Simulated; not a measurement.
# Collinear magnetic orders of V3Sb2

Wanted: the moments of V3Sb2 and the energy of each order that was tried.

Method: PBEsol; plane-wave spin-polarised DFT, collinear, default PAW files, self-consistent single point.

**1. Set-up**

It takes space group R-3m (No. 166, trigonal). Conventional cell: a = 5.505 Å, b = 5.505 Å, c = 20.327 Å, α = 90.00°, β = 90.00°, γ = 120.00°. Nearest to V lie 6 V at 2.62 to 2.89 Å and 5 Sb at 2.75 to 2.83 Å. Nearest to Sb lie 9 V at 2.75 to 2.83 Å. Nearest to Sb lie 6 V at 2.75 to 2.77 Å. Farther neighbours are not listed.

**2. Run 1 (ferro ++++++)**

The first start has every moment pointing the same way.

Input file input.yaml:

```yaml
crystal:
  lattice:
    - [2.7525426209, 1.5891812232, 6.7757537157]
    - [-2.7525426209, 1.5891812232, 6.7757537157]
    - [0.0, -3.1783624463, 6.7757537157]
  atoms:
    - { symbol: V, position: [0.60283661, 0.127483, 0.60283661], spin: 1.5 }
    - { symbol: V, position: [0.60283661, 0.60283661, 0.127483], spin: 1.5 }
    - { symbol: V, position: [0.127483, 0.60283661, 0.60283661], spin: 1.5 }
    - { symbol: V, position: [0.872517, 0.39716339, 0.39716339], spin: 1.5 }
    - { symbol: V, position: [0.39716339, 0.872517, 0.39716339], spin: 1.5 }
    - { symbol: V, position: [0.39716339, 0.39716339, 0.872517], spin: 1.5 }
    - { symbol: Sb, position: [0.10974556, 0.10974556, 0.10974556] }
    - { symbol: Sb, position: [0.89025444, 0.89025444, 0.89025444] }
    - { symbol: Sb, position: [0.33111607, 0.33111607, 0.33111607] }
    - { symbol: Sb, position: [0.66888393, 0.66888393, 0.66888393] }
magnetization:
  spin_polarized: true
kpoints:
  mp_grid: { grid: [8, 8, 8] }
hamiltonian:
  xc: pbesol
scf:
  occupations: { method: fermi_dirac, width: 0.1 }
  lower_state_search: "off"
checkpoint:
  write: ground.run
  compress: false
  write_wavefunctions: false
  write_every: 100000
```

On the command line:

```console
$ dft run input.yaml --threads 4 --pin off --max-ram 16384MiB --backend cpu --events-out ev --progress --plain --runs-dir out
```

Numbers of over 12 decimals in the logs are rounded to 6 here.

Output:

```text
Engine: dft, aarch64-unknown-linux-gnu
Pseudopotentials: kind: paw
Pseudopotential: V, paw, valence charge 13, recommended cutoff 420 eV (normal), V.paw
Pseudopotential: Sb, paw, valence charge 15, recommended cutoff 420 eV (normal), Sb.paw
Functional definition: PBEsol
  exchange = pbesol_x
  correlation = pbesol_c
Crystal: 10 atoms, lattice volume = 177.835 Å³
Basis set: ecut = 420 eV, 3485 PW (Γ)
Bands: 89, of which v1, the nominal top of the filled ones, is band 69 counted from 1 (68 counted from 0)
Symmetry: 12 space group operations
Space group: R-3m (ITA 166), of the structure as read, at distance tolerance 5.6e-5 Å
Magnetic group: BNS 166.97 (UNI 1327), of the structure as read, at distance tolerance 5.6e-5 Å
k-points: 65 of 512
Non-local potential: V, projectors of the file, l = 0: 3, l = 1: 2, l = 2: 3, l = 3: 1
Non-local potential: Sb, projectors of the file, l = 0: 2, l = 1: 2, l = 2: 2, l = 3: 2
PAW form: soft (Blöchl's): semilocal exchange-correlation on the pseudo side does not see the compensation charge
PAW frozen core: V, regenerated for the run's functional, and the local potential with it (the file was generated under x = pbe(κ = 0.804, μ = 0.219515), c = pbe(β = 0.066725))
PAW frozen core: Sb, regenerated for the run's functional, and the local potential with it (the file was generated under x = pbe(κ = 0.804, μ = 0.219515), c = pbe(β = 0.066725))
PAW one-centre angular grid: V, 590 points (default); XC on 64 Gauss nodes
PAW one-centre angular grid: Sb, 590 points (default); XC on 64 Gauss nodes
Initial density: superposition of atomic densities (chi_scale 0.1, normalization cell)
Starting moments: Σ|m| = 9 μB on 6 of 10 sites
Initial wavefunctions: pseudopotential atomic-orbital guess
Functional: x = pbesol(κ = 0.804, μ = 0.123457), c = pbesol(β = 0.046)
SCF iter   1: F=—  HF=-42949.394376 eV  |F-HF|=—  |Δ(HF+E_count)|=         —  Δρ=6.02e-2 (↑5.57e-2 ↓6.02e-2)  dr2=2.39e1  dr2_m=4.33e0  M=3.522 μB ∫|m|=4.123 μB  β_m=0.30  ethr=3.10e-3  ⟨swp⟩=6.1  Hψ=40680  notcnv=0
preconditioner: auto → Kerker (q_TF=auto, 2.615 Å⁻¹)  [metal: Δε(μ)=0.002 eV  Ē_g=5.382 eV  σ=0.100 eV  W_gap=0.00  n_scr=52 (ndim 8)  ℏωp=19.7 eV  f_vac=0.000  D(μ)=9.05/eV (n_scr^D=90)]
spin=Collinear: Kerker preconditioning applied to the charge; magnetization (m = ρ↑ − ρ↓) channel mixes plain (no charge-response kernel on spin).
SCF iter   2: F=—  HF=-42948.186346 eV  |F-HF|=—  |Δ(HF+E_count)|=    1.21e0  Δρ=4.79e-2 (↑4.79e-2 ↓4.66e-2)  dr2=1.50e1  dr2_m=2.90e0  M=2.862 μB ∫|m|=3.435 μB  β_m=0.30  ethr=3.10e-3  ⟨swp⟩=2.0  Hψ=15199  notcnv=0  defer=105
SCF iter   3: F=—  HF=-42945.559201 eV  |F-HF|=—  |Δ(HF+E_count)|=    2.63e0  Δρ=3.54e-2 (↑3.54e-2 ↓3.02e-2)  dr2=7.05e-1  dr2_m=1.70e0  M=2.584 μB ∫|m|=3.119 μB  β_m=0.30  ethr=3.10e-3  ⟨swp⟩=4.4  Hψ=25906  notcnv=0  defer=101
SCF iter   4: F=—  HF=-42945.631363 eV  |F-HF|=—  |Δ(HF+E_count)|=   7.22e-2  Δρ=2.68e-2 (↑2.68e-2 ↓2.55e-2)  dr2=3.05e-1  dr2_m=1.09e0  M=2.260 μB ∫|m|=2.740 μB  β_m=0.30  ethr=5.11e-4  ⟨swp⟩=2.4  Hψ=16630  notcnv=0  defer=65
SCF iter   5: F=—  HF=-42945.708291 eV  |F-HF|=—  |Δ(HF+E_count)|=   7.69e-2  Δρ=2.18e-2 (↑2.01e-2 ↓2.18e-2)  dr2=7.29e-2  dr2_m=7.06e-1  M=1.993 μB ∫|m|=2.415 μB  β_m=0.30  ethr=2.21e-4  ⟨swp⟩=2.3  Hψ=19928  notcnv=0  defer=65
SCF iter   6: F=—  HF=-42945.779109 eV  |F-HF|=—  |Δ(HF+E_count)|=   7.08e-2  Δρ=1.74e-2 (↑1.74e-2 ↓1.69e-2)  dr2=1.20e-2  dr2_m=4.75e-1  M=1.752 μB ∫|m|=2.120 μB  β_m=0.30  ethr=5.28e-5  ⟨swp⟩=2.2  Hψ=16298  notcnv=0  defer=65
SCF iter   7: F=—  HF=-42945.833194 eV  |F-HF|=—  |Δ(HF+E_count)|=   5.41e-2  Δρ=1.40e-2 (↑1.39e-2 ↓1.40e-2)  dr2=5.07e-3  dr2_m=3.17e-1  M=1.560 μB ∫|m|=1.880 μB  β_m=0.30  ethr=8.73e-6  ⟨swp⟩=2.0  Hψ=17517  notcnv=0  defer=65
SCF iter   8: F=—  HF=-42945.874899 eV  |F-HF|=—  |Δ(HF+E_count)|=   4.17e-2  Δρ=1.16e-2 (↑1.13e-2 ↓1.16e-2)  dr2=2.49e-3  dr2_m=2.14e-1  M=1.395 μB ∫|m|=1.674 μB  β_m=0.30  ethr=3.67e-6  ⟨swp⟩=2.0  Hψ=19027  notcnv=0  defer=65
Mixer restart at iter 8: flushing history
spin-set hold released at iteration 8 (site moments contracting): the magnetisation degrees of freedom join the quasi-Newton model from the next iteration; the mixer history was flushed
SCF iter   9: F=—  HF=-42945.903007 eV  |F-HF|=—  |Δ(HF+E_count)|=   2.81e-2  Δρ=9.62e-3 (↑9.44e-3 ↓9.62e-3)  dr2=1.56e-3  dr2_m=1.48e-1  M=1.248 μB ∫|m|=1.490 μB  β_m=0.45  ethr=1.81e-6  ⟨swp⟩=2.0  Hψ=14378  notcnv=0  defer=64
SCF iter  10: F=—  HF=-42945.965143 eV  |F-HF|=—  |Δ(HF+E_count)|=   6.21e-2  Δρ=3.69e-3 (↑3.60e-3 ↓3.69e-3)  dr2=2.99e-4  dr2_m=2.16e-2  M=0.681 μB ∫|m|=0.796 μB  β_m=0.82  ethr=1.13e-6  ⟨swp⟩=3.0  Hψ=23142  notcnv=0  defer=63
SCF iter  11: F=—  HF=-42945.982281 eV  |F-HF|=—  |Δ(HF+E_count)|=   1.71e-2  Δρ=8.83e-4 (↑8.83e-4 ↓7.14e-4)  dr2=1.71e-4  dr2_m=1.01e-3  M=0.228 μB ∫|m|=0.258 μB  β_m=0.91  ethr=2.16e-7  ⟨swp⟩=3.0  Hψ=25896  notcnv=0  defer=36
SCF iter  12: F=—  HF=-42945.984756 eV  |F-HF|=—  |Δ(HF+E_count)|=   2.47e-3  Δρ=3.86e-4 (↑3.69e-4 ↓3.86e-4)  dr2=9.95e-4  dr2_m=2.84e-5  M=0.030 μB ∫|m|=0.032 μB  β_m=0.74  ethr=1.24e-7  ⟨swp⟩=2.5  Hψ=23839  notcnv=0  defer=12
SCF iter  13: F=—  HF=-42945.984612 eV  |F-HF|=—  |Δ(HF+E_count)|=   1.44e-4  Δρ=1.11e-4 (↑9.18e-5 ↓1.11e-4)  dr2=3.51e-6  dr2_m=1.58e-5  M=-0.005 μB ∫|m|=0.011 μB  β_m=0.87  ethr=1.24e-7  ⟨swp⟩=2.0  Hψ=21095  notcnv=0  defer=12
SCF iter  14: F=—  HF=-42945.984811 eV  |F-HF|=—  |Δ(HF+E_count)|=   2.00e-4  Δρ=2.35e-5 (↑2.15e-5 ↓2.35e-5)  dr2=1.07e-6  dr2_m=6.41e-7  M=0.001 μB ∫|m|=0.002 μB  β_m=0.94  ethr=2.54e-9  ⟨swp⟩=2.0  Hψ=21046  notcnv=0  defer=12
SCF iter  15: F=—  HF=-42945.984813 eV  |F-HF|=—  |Δ(HF+E_count)|=   1.27e-6  Δρ=6.17e-6 (↑5.00e-6 ↓6.17e-6)  dr2=1.19e-7  dr2_m=2.24e-8  M=-0.000 μB ∫|m|=0.001 μB  β_m=0.97  ethr=7.76e-10  ⟨swp⟩=2.0  Hψ=20322  notcnv=0  defer=12
iter 16 did not close the SCF: its close was put off for a magnetic moment that had not settled (scf_convergence_deferred on its scf_iter line)
SCF iter  16: F=-42945.984813 eV  HF=-42945.984813 eV  |F-HF|=5.84e-9  |Δ(HF+E_count)|=   3.07e-8  Δρ=1.81e-6 (↑1.27e-6 ↓1.81e-6)  dr2=1.20e-8  dr2_m=1.67e-9  M=-0.000 μB ∫|m|=0.000 μB  β_m=0.96  ethr=7.25e-11  ⟨swp⟩=2.0  Hψ=21133  notcnv=0
SCF iter  17: F=-42945.984813 eV  HF=-42945.984813 eV  |F-HF|=3.35e-10  |Δ(HF+E_count)|=   2.91e-9  Δρ=5.13e-7 (↑3.60e-7 ↓5.13e-7)  dr2=1.75e-9  dr2_m=5.03e-11  M=0.000 μB ∫|m|=0.000 μB  ethr=8.72e-12  ⟨swp⟩=1.0  Hψ=31763  notcnv=0
WARN: the starting moments were not kept: the SCF closed with an absolute magnetisation of 2.6e-5 μB, where they sum to 9 μB in size (6 sites). That is at most 0.1 of that sum. Measured as dr2_m measures the in/out step, that magnetisation stands 5.7e-11 eV from none, at or under the dr2_threshold of 1.0e-7 eV: it is no larger than a step whose dr2_m would equal this threshold. The system may hold no moment; this SCF [...]
SCF 1 converged in 17 iterations: F = -42945.984813 eV  dr2 = 1.75e-9
  greatest PAW one-centre occupation: 1.000 electrons in one spin orbital (limit 2), on the V atom at site 5 (counted from 0), in its partial waves of l = 0
SCF converged after 17 iterations
Magnetization: 0.0000 μB (69.0000 up, 69.0000 down)
Absolute magnetization: 0.0000 μB (∫|ρ↑−ρ↓|, with the PAW one-centre terms)
Spin contamination: 0.0000 ħ² per cell (⟨S²⟩ above its minimum at these occupations)
Per-site moments (μB) at R_I (Å): [(3.0118620879531722e-6, 1.079456), (3.011862088015854e-6, 1.079456), (3.0118620880766413e-6, 1.079456), (3.01186208810117e-6, 1.079456), (3.011862087904227e-6, 1.079456), (3.0118620880939517e-6, 1.079456), (-5.668758282816991e-7, 1.135936), (-5.668758283570445e-7, 1.135936), (-3.6394933982703716e-7, 1.135983), (-3.6394933985487246e-7, 1.135983)]
Free energy (F): -42945.984813 eV
Harris-Foulkes:  -42945.984813 eV  (|F-HF|=3.35e-10)
Internal energy: -42945.704138 eV  (E = F + TS)
E sigma→0 (E₀):  -42945.844475 eV
Entropy (-TS):   -0.280675 eV (-28.067 meV/atom)
Fermi energy:    14.768024 eV
--- Per-component energies (eV) ---
  E_band       = -1421.208821
  E_kinetic    = 2858.727567
  E_local      = -12426.418237  (includes V_loc(G=0)·N_el)
  E_nonlocal   = 1207.312728
  E_hartree    = 5752.755346
  E_xc         = -1330.388418
  E_vxc        = -1380.797139  (∫ρ·V_xc dr)
  E_paw        = -24531.817143  (= ΣΔE_a)
  E_vpaw       = -3185.544138  (= ΣTr[D̂ρ^β])
  E_aug_tail   = 0.001556  (compensation charges beyond the density's cutoff)
  E_ewald      = -14478.103040
  E_core_change = 2.225503  (= ΣΔE_core)
  E_smearing   = -0.280675  (= −TS)
  E_closure    = -0.000000  (closes the sum)
  Σ components = -42945.984813   (vs F -42945.984813, Δ=0.00e0)
```

The job ended after 64 s (4 threads of Arm Neoverse V1, shared host; peak memory 1.6 GiB; 4.2 min of CPU time).

The site moment vanishes on all atoms.

The run ends non-magnetic by the rule used here (no moment over 0.15 μB; the largest is 0.000).

**3. Start 2: antiferro ++−+−−**

Opposed moments come next; the k mesh has the same density, so that energies compare.

input.yaml, the sections that differ from step 2:

```yaml
crystal:
  lattice:
    - [2.7525426209, 1.5891812232, 6.7757537157]
    - [-2.7525426209, 1.5891812232, 6.7757537157]
    - [0.0, -3.1783624463, 6.7757537157]
  atoms:
    - { symbol: V, position: [0.60283661, 0.127483, 0.60283661], spin: 1.5 }
    - { symbol: V, position: [0.60283661, 0.60283661, 0.127483], spin: 1.5 }
    - { symbol: V, position: [0.127483, 0.60283661, 0.60283661], spin: -1.5 }
    - { symbol: V, position: [0.872517, 0.39716339, 0.39716339], spin: 1.5 }
    - { symbol: V, position: [0.39716339, 0.872517, 0.39716339], spin: -1.5 }
    - { symbol: V, position: [0.39716339, 0.39716339, 0.872517], spin: -1.5 }
    - { symbol: Sb, position: [0.10974556, 0.10974556, 0.10974556] }
    - { symbol: Sb, position: [0.89025444, 0.89025444, 0.89025444] }
    - { symbol: Sb, position: [0.33111607, 0.33111607, 0.33111607] }
    - { symbol: Sb, position: [0.66888393, 0.66888393, 0.66888393] }
# magnetization, kpoints, hamiltonian, scf, checkpoint: as in step 2
```

Output:

```text
[...]
Crystal: 10 atoms, lattice volume = 177.835 Å³
Basis set: ecut = 420 eV, 3485 PW (Γ)
Bands: 89, of which v1, the nominal top of the filled ones, is band 69 counted from 1 (68 counted from 0)
Symmetry: 2 space group operations
[...]
k-points: 150 of 512 (time reversal used)
[...]
Starting moments: Σ|m| = 9 μB on 6 of 10 sites
Starting magnetic order: antiferromagnet; an inversion exchanges its spin sublattices: spin-degenerate at every k-point
[...]
SCF iter   1: F=—  HF=-42949.882232 eV  |F-HF|=—  |Δ(HF+E_count)|=         —  Δρ=4.91e-2 (↑4.91e-2 ↓4.91e-2)  dr2=2.44e1  dr2_m=2.74e0  M=-0.000 μB ∫|m|=5.260 μB  β_m=0.30  ethr=3.10e-3  ⟨swp⟩=6.1  Hψ=96030  notcnv=0  defer=47
[...]
SCF iter  28: F=-42945.984813 eV  HF=-42945.984813 eV  |F-HF|=1.32e-9  |Δ(HF+E_count)|=  6.04e-10  Δρ=5.32e-7 (↑3.04e-7 ↓5.32e-7)  dr2=1.46e-9  dr2_m=1.10e-10  M=-0.000 μB ∫|m|=0.000 μB  ethr=1.12e-12  ⟨swp⟩=1.0  Hψ=70090  notcnv=0
[...]
SCF 1 converged in 28 iterations: F = -42945.984813 eV  dr2 = 1.46e-9
[...]
SCF converged after 28 iterations
Magnetization: -0.0000 μB (69.0000 up, 69.0000 down)
Absolute magnetization: 0.0001 μB (∫|ρ↑−ρ↓|, with the PAW one-centre terms)
[...]
Per-site moments (μB) at R_I (Å): [(1.287207132826186e-5, 1.079456), (1.2872071328202222e-5, 1.079456), (-1.9282825012312843e-5, 1.079456), (-2.5715510932324552e-5, 1.079456), (8.67737741114657e-6, 1.079456), (8.677377411121234e-6, 1.079456), (-5.540915772000873e-8, 1.135936), (8.307736346403916e-8, 1.135936), (2.1228093491490864e-8, 1.135983), (3.109097070279436e-8, 1.135983)]
Free energy (F): -42945.984813 eV
[...]
Internal energy: -42945.704138 eV  (E = F + TS)
E sigma→0 (E₀):  -42945.844475 eV
Entropy (-TS):   -0.280675 eV (-28.067 meV/atom)
Fermi energy:    14.768024 eV
[...]
```

The job ended after 7 min (4 threads; peak memory 3 GiB; 28 min of CPU time).

The site moment vanishes on all atoms.

The run ends non-magnetic by the rule used here (no moment over 0.15 μB; the largest is 0.000).

**4. Start 3: antiferro ++−−+−**

input.yaml, as its differences from that of step 3:

```diff
@@ -9,4 +9,4 @@
     - { symbol: V, position: [0.127483, 0.60283661, 0.60283661], spin: -1.5 }
-    - { symbol: V, position: [0.872517, 0.39716339, 0.39716339], spin: 1.5 }
-    - { symbol: V, position: [0.39716339, 0.872517, 0.39716339], spin: -1.5 }
+    - { symbol: V, position: [0.872517, 0.39716339, 0.39716339], spin: -1.5 }
+    - { symbol: V, position: [0.39716339, 0.872517, 0.39716339], spin: 1.5 }
     - { symbol: V, position: [0.39716339, 0.39716339, 0.872517], spin: -1.5 }
```

Output:

```text
Engine: dft, aarch64-unknown-linux-gnu
Pseudopotentials: kind: paw
Pseudopotential: V, paw, valence charge 13, recommended cutoff 420 eV (normal), V.paw
Pseudopotential: Sb, paw, valence charge 15, recommended cutoff 420 eV (normal), Sb.paw
Functional definition: PBEsol
  exchange = pbesol_x
  correlation = pbesol_c
Crystal: 10 atoms, lattice volume = 177.835 Å³
Basis set: ecut = 420 eV, 3485 PW (Γ)
Bands: 89, of which v1, the nominal top of the filled ones, is band 69 counted from 1 (68 counted from 0)
Symmetry: 1 space group operations
[...]
SCF iter  32: F=—  HF=-42945.984813 eV  |F-HF|=—  |Δ(HF+E_count)|=   1.75e-8  Δρ=4.47e-6 (↑4.47e-6 ↓4.37e-6)  dr2=1.49e-7  dr2_m=7.90e-9  M=0.000 μB ∫|m|=0.001 μB  β_m=0.49  ethr=1.12e-10  ⟨swp⟩=1.6  Hψ=49157  notcnv=0  defer=20
SCF iter  33: F=—  HF=-42945.984813 eV  |F-HF|=—  |Δ(HF+E_count)|=   1.97e-8  Δρ=4.45e-6 (↑4.11e-6 ↓4.45e-6)  dr2=1.83e-7  dr2_m=4.61e-9  M=0.000 μB ∫|m|=0.001 μB  β_m=0.39  ethr=1.08e-10  ⟨swp⟩=2.0  Hψ=50527  notcnv=0  defer=20
Error: SIGTERM received: cancelled by the caller after 33 completed SCF iterations
```

The job ended after 12 min (4 threads; peak memory 4.8 GiB).

Residual by cycle:

cycle, log10 residual and a bar from the least value:
```
        1        1.4 ##############################
        4       -0.2 ########################
        7       -1.9 ##################
       10       -2.8 ###############
       13       -1.1 #####################
       16       -1.3 ####################
       18       -2.4 ################
       21       -3.4 ############
       24       -4.1 ##########
       27       -4.7 ########
       30       -6.8 
       33       -6.7
```

The run was cut off at its time limit.

After 33 cycles the residual stands at 1.8e-7.

The program's message: “Error: SIGTERM received: cancelled by the caller after 33 completed SCF iterations”

(Part 1 of 2 ends here.)

[Logs and program files are shortened in this print: banners, set-up blocks, solver, clock and traceback lines can be left out without a mark of their own.]

[Logs are printed without paths, hosts, clocks, repeated set-up lines and the standing remarks that a program may print on its own settings, such as how far it seeks lower states.]

[Hosts, paths, dates, database ids (printed as entryN), source tags and the programs' standing remarks are cut or masked in the printed files.]

[Where a cell is said to come from a database of computed structures, the database is the Materials Project.]
